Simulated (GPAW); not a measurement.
# CaCd2P2 (P-3m1): changed settings of a GW run in GPAW

What do changed inputs do to GW on CaCd2P2 (P-3m1)?

Program: GPAW 26.7.0. Level of theory: LDA and many-body steps on it, plane waves. Results are calculated unless marked as measured.

This is a report of a sequence of runs, with most program output left out.

### 1. Set-up

It takes space group P-3m1 (No. 164, trigonal). Conventional cell: a = 4.277 Å, b = 4.277 Å, c = 7.031 Å, α = 90.00°, β = 90.00°, γ = 120.00°. Nearest to Ca lie 6 P at 2.99 Å. Nearest to Cd lie 4 P at 2.62 to 2.79 Å. P has 4 Cd at 2.62 to 2.79 Å and 3 Ca at 2.99 Å nearest. Farther neighbours are not listed.

As a file:

```cif
data_structure
_symmetry_space_group_name_H-M 'P-3m1'
_symmetry_Int_Tables_number 164
_cell_length_a 4.2770
_cell_length_b 4.2770
_cell_length_c 7.0310
_cell_angle_alpha 90.000
_cell_angle_beta 90.000
_cell_angle_gamma 120.000
_cell_volume 111.38
loop_
_atom_site_label
_atom_site_type_symbol
_atom_site_symmetry_multiplicity
_atom_site_Wyckoff_symbol
_atom_site_fract_x
_atom_site_fract_y
_atom_site_fract_z
_atom_site_occupancy
Ca1 Ca 1 a 0.00000 0.00000 0.00000 1
Cd1 Cd 2 d 0.33333 0.66667 0.63690 1
P1 P 2 d 0.33333 0.66667 0.24050 1
```

The cell and positions come from the Crystallography Open Database and are kept as given unless a step says otherwise.

### 2. Base

This step: GPAW 26.7.0; G0W0 on LDA, plane waves, PAW.

Now the one-shot GW correction: screening in the RPA, then the self-energy of the levels asked for.

run.py reads:

```python
import json
import numpy as np
from gpaw.mpi import world
from gpaw.response.g0w0 import G0W0

gw = G0W0('full.gpw',
    filename='gw',
    kpts=[0],
    bands=(20, 24),
    ecut=39,
    nbands=61,
    integrate_gamma='WS',
    ppa=True)
gw.calculate()
res = {mode: {k: v for k, v in r.items() if k != 'sigma_eskwn'}
       for mode, r in gw.all_results.items()}

if world.rank == 0:
    with open('result.json', 'w') as f:
        json.dump(res, f, default=lambda x: x.tolist())
```

Command:

```sh
> mpirun -n 4 gpaw python run.py
```

Run time: 11 s. Hardware: 4 MPI ranks of Arm Neoverse V1, shared host; peak memory 1.3 GiB; 44 s of CPU time.

This step gave:

```yaml
g0w0_gap_on_the_points_computed: 1.323 eV
least_direct_g0w0_gap_on_the_computed_points: 1.323 eV
z_at_the_valence_top: 0.7819
z_at_the_conduction_bottom: 0.7953
starting_gap_on_the_mesh: 0.6782 eV
k_of_the_valence_top: 0, 0, 0
k_of_the_conduction_bottom: 0, 0, 0
```

The gap on the mesh goes from 0.68 eV to 1.32 eV, a correction of +0.64 eV.

### 3. Treatment of q = 0

Edit run.py of step 2 so:

```diff
@@ -9,5 +9,5 @@
     bands=(20, 24),
-    ecut=39,
-    nbands=61,
-    integrate_gamma='WS',
+    ecut=52,
+    nbands=94,
+    integrate_gamma='sphere',
     ppa=True)
```

Command:

```sh
> mpirun -n 4 gpaw python run.py
```

Elapsed: 15 s, on 4 MPI ranks; peak memory 1.3 GiB.

Numbers from this step:

```
G0W0 gap on the points computed              : 1.359 eV
least direct G0W0 gap on the computed points : 1.359 eV
Z at the valence top                         : 0.7830
Z at the conduction bottom                   : 0.7965
starting gap on the mesh                     : 0.6782 eV
k of the valence top                         : 0, 0, 0
k of the conduction bottom                   : 0, 0, 0
```

Against G0W0 in GPAW (3×3×2 mesh, 61 bands, screening to 39 eV, Godby-Needs plasmon pole), the gap moves by +0.036 eV.

### 4. Point outside the list

Edit run.py of step 3 so:

```diff
@@ -7,3 +7,3 @@
     filename='gw',
-    kpts=[0],
+    kpts=[11],
     bands=(20, 24),
@@ -11,3 +11,3 @@
     nbands=94,
-    integrate_gamma='sphere',
+    integrate_gamma='WS',
     ppa=True)
```

Command:

```sh
> mpirun -n 4 gpaw python run.py
```

Run time: 12 s. Hardware: 4 MPI ranks; peak memory 0.57 GiB.

The run stopped with an error after 12 s.

The program's words: IndexError: index 11 is out of bounds for axis 0 with size 6

The fault put into this input: point outside the list.

### 5. Side by side

Times are wall times on 4 MPI ranks of Arm Neoverse V1, shared host, good to a factor of about two.

| run | mesh | bands | screening cutoff (eV) | DFT gap (eV) | gap on the mesh (eV) | direct (eV) | time |
| --- | --- | --- | --- | --- | --- | --- | --- |
| base | 3×3×2 | 61 | 39 | 0.678 | 1.323 | 1.323 | 11 s |
| treatment of q = 0 | 3×3×2 | 94 | 52 | 0.678 | 1.359 | 1.359 | 15 s |

### 6. What came out

```json
{"base": "1.323 eV", "treatment of q = 0": "1.359 eV", "known limits": "not at the basis limit; no spin-orbit coupling; coarse k mesh"}
```

What this shows: Treatment of q = 0: +0.036 eV against base (keys changed: ecut_chi, nbands and integrate_gamma; the shift is their joint effect). Bands and cutoff are finite, so the gap is not at the basis limit. The miss can reach some tenths of an eV and take either sign; the mesh is an error of its own. These stock PAW sets were not made for GW. In the G0W0 runs levels were corrected at 1 k point alone, so a gap called «on the mesh» is the least over those, and an edge elsewhere would be missed. The 3×3×2 mesh is coarse for this cell, which bears on the long-range parts of exchange and screening. The many-body steps are scalar-relativistic: spin-orbit coupling is not in them.

[Paths, hosts, dates, memory and timing lines, banners, echoed tables and standing remarks are left out of the program output.]

[Logs are printed without paths, hosts, clocks, repeated set-up lines and the standing remarks that a program may print on its own settings, such as how far it seeks lower states.]

[Runs of the session that timed out or met a known fault of the program may be left out.]

[Hosts, paths, dates, database ids (printed as entryN), source tags and the programs' standing remarks are cut or masked in the printed files.]
